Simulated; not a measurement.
Computed results, one entry a study.

```
! title: Effective band structure of Rb2NaYF6
! method: DFT, LDA, plane-wave PAW, default files, scalar-relativistic
! program: unnamed code
! settings: cutoff 420 eV, 6×6×6 k-mesh, Fermi-Dirac occupations, smearing width 0.02 eV, photon energies (21.2, 40.8, 250, 1486.7, 5950) eV, gaussian fwhm 0.35 eV, lorentzian fwhm at zero 0.1 eV, sample temperature 300 K, light unpolarised, analyser angle 45 deg from the beam (unpolarised) or the polarisation (linear), emission gaussian fwhm 0.5 eV, DOS k mesh 8×8×8, DOS method tetrahedron, spectral half width 0.15 eV, supercell matrix ([0, 1, 1], [1, 0, 1], [1, 1, 0]), primitive lattice ([4.4475, 0.0, 0.0], [0.0, 4.4475, 0.0], [0.0, 0.0, 4.4475]) Å, paw
! cost: 1 run, 31 s in all on 4 threads of Arm Neoverse N1, shared host (the runs of this entry)
! notes: Semilocal Kohn–Sham gaps are too small.
! least gap of the main run, on its meshes and path: 6.29 eV
! valence top among the solved points: 0.00 eV, weight 0.98 at (0.50, 0.50, 0.50) of the small cell's zone
! conduction bottom among the solved points: 6.29 eV, weight 0.99 at (0.00, 0.00, 0.00) of the small cell's zone
! weight of the stored levels near the edges (6 eV each way at most) held by levels of under half a state: 14 %, in 8.7 levels a point
! strongest listed peak within 13 eV of the zero, at 1486.7 eV: 6.7 eV binding, mostly Rb 4p
! Y 4d centre of the filled part: -5.84 eV (1.5 states an atom)
CELL_PARAMETERS angstrom
0.00000 4.44750 4.44750
4.44750 0.00000 4.44750
4.44750 4.44750 0.00000
ATOMIC_POSITIONS crystal
Y 0.00000 0.00000 0.00000
Rb 0.75000 0.75000 0.75000
Rb 0.25000 0.25000 0.25000
Na 0.50000 0.50000 0.50000
F 0.75600 0.75600 0.24400
F 0.24400 0.24400 0.75600
F 0.75600 0.24400 0.75600
F 0.24400 0.75600 0.75600
F 0.24400 0.75600 0.24400
F 0.75600 0.24400 0.24400
```

[Logs are printed without paths, hosts, clocks, repeated set-up lines and the standing remarks that a program may print on its own settings, such as how far it seeks lower states.]

[Hosts, paths, dates, database ids (printed as entryN), source tags and the programs' standing remarks are cut or masked in the printed files.]

[Maps of the electrostatic potential energy from the program leave out the sawtooth potential of an applied field or a dipole correction, so their vacuum need not be flat; work functions include it.]
